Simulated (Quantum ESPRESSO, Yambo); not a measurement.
An input for Quantum ESPRESSO 7.5 (Mg2Ge (Fm-3m)):

```
&control
  calculation = 'scf'
  prefix = 'x'
  outdir = 'o'
  pseudo_dir = 'pseudo'
/
&system
  ibrav = 0
  nat = 3
  ntyp = 2
  ecutwfc = 116.0
  nbnd = 26
  force_symmorphic = .true.
/
&electrons
  conv_thr = 1e-10
  electron_maxstep = 80
  mixing_beta = 0.5
/
ATOMIC_SPECIES
  Mg 24.305 Mg.upf
  Ge 72.63 Ge.upf
CELL_PARAMETERS angstrom
  0.0000000000 3.1890000000 3.1890000000
  3.1890000000 0.0000000000 3.1890000000
  3.1890000000 3.1890000000 -0.0000000000
ATOMIC_POSITIONS crystal
  Mg 0.2500000000 0.2500000000 0.2500000000
  Mg 0.7500000000 0.7500000000 0.7500000000
  Ge 0.0000000000 0.0000000000 0.0000000000
K_POINTS automatic
  6 6 6 0 0 0
```

The database entry behind the starting cell differs from later determinations by our own check (0.1 to 0.3 % short, probably kX units), so it need not match the best structure at ambient conditions.

```sh
OMP_NUM_THREADS=1 mpirun -n 4 pw.x -nk 4 -in pw.in > pw.out
```

How long will it take on 4 MPI ranks of Arm Neoverse V1, shared host, and how much memory?

It took 17 s; on shared hardware allow 8.4 s to 33 s. Peak host memory was 0.45 GiB.

[Paths, hosts, dates, memory and timing lines, banners, echoed tables and standing remarks are left out of the program output.]

[Logs are printed without paths, hosts, clocks, repeated set-up lines and the standing remarks that a program may print on its own settings, such as how far it seeks lower states.]

[Runs of the session that timed out or met a known fault of the program may be left out.]

[Hosts, paths, dates, database ids (printed as entryN), source tags and the programs' standing remarks are cut or masked in the printed files.]
